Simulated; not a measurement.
Entries from a set of simulations; values are calculated unless marked as measured.

### Heat carried by phonons in TePb (Fm-3m)

The structure is cubic, space group Fm-3m (No. 225). Conventional cell: a = 6.380 Å, b = 6.380 Å, c = 6.380 Å, α = 90.00°, β = 90.00°, γ = 90.00°. Nearest to Te lie 6 Pb at 3.19 Å. Nearest to Pb lie 6 Te at 3.19 Å. Farther neighbours and most contacts between anions are not listed.

```xyz
2
Lattice="0.0000 3.1901 3.1901 3.1901 0.0000 3.1901 3.1901 3.1901 0.0000" Properties=species:S:1:pos:R:3 pbc="T T T"
Te    3.1901    3.1901    3.1901
Pb    0.0000    0.0000    0.0000
```

| Property | Result |
| --- | --- |
| method | DFT LDA, scalar-relativistic, plane waves, PAW; PAW set soft_1 |
| program | unnamed code |
| settings of one run | cutoff 420 eV, 12×12×12 k-mesh, fixed occupations, search for lower states off, third order supercell 3×3×3, pair cutoff 4.662 Å, distances inside cutoff 2, atoms in the supercell 54, q-mesh of the transport sums 17×17×17, isotopes natural, dipole term asked on, 6×6×6 q-mesh, PAW set soft 1 |
| cost | 5 runs, 10 min in all on 1 × NVIDIA GB200 with 18 threads of Arm Neoverse V2, shared host (the runs of this entry) |
| notes | The program’s warnings: device shed and rigid motions undeclared. A measured thermal conductivity near room temperature is 2.4 W/m/K (arxiv:2001.07070); the calculated 4.65 W/m/K differs by +94 %. The relaxed cell is 4 % smaller in volume than the database cell, which stiffens most phonons and usually raises κ; no run here tested that. Four-phonon, defect and boundary scattering, which are left out, would lower the calculated value; thermal expansion is left out too. The conductivities include the coherence part between close branches; the shares for grains, isotopes, branches and paths are of the relaxation-time populations alone. Cubic couplings among atoms farther apart than the pair cutoff are dropped, and neither the cutoff nor the q-mesh was shown to be converged here. |
| highest frequency | 121.5 cm⁻¹ |
| Debye temperature from the second moment | 142 K |
| κ at 300 K (relaxation time) | 4.085 W/m/K |
| κ at 300 K (full solution) | 4.646 W/m/K |
| mean free path at half of κ | 12.8 nm |
| share of κ above the three lowest branches | 0.191 |

The lattice of TePb conducts 4.65 W/(m K) at 300 K by LDA (mean over directions, full solution). The full solution lies +14 % from the relaxation-time value at 300 K.

[Logs are printed without paths, hosts, clocks, repeated set-up lines and the standing remarks that a program may print on its own settings, such as how far it seeks lower states.]

[Hosts, paths, dates, database ids (printed as entryN), source tags and the programs' standing remarks are cut or masked in the printed files.]

[A step with changed settings may run another functional than the one named; its input shows which.]
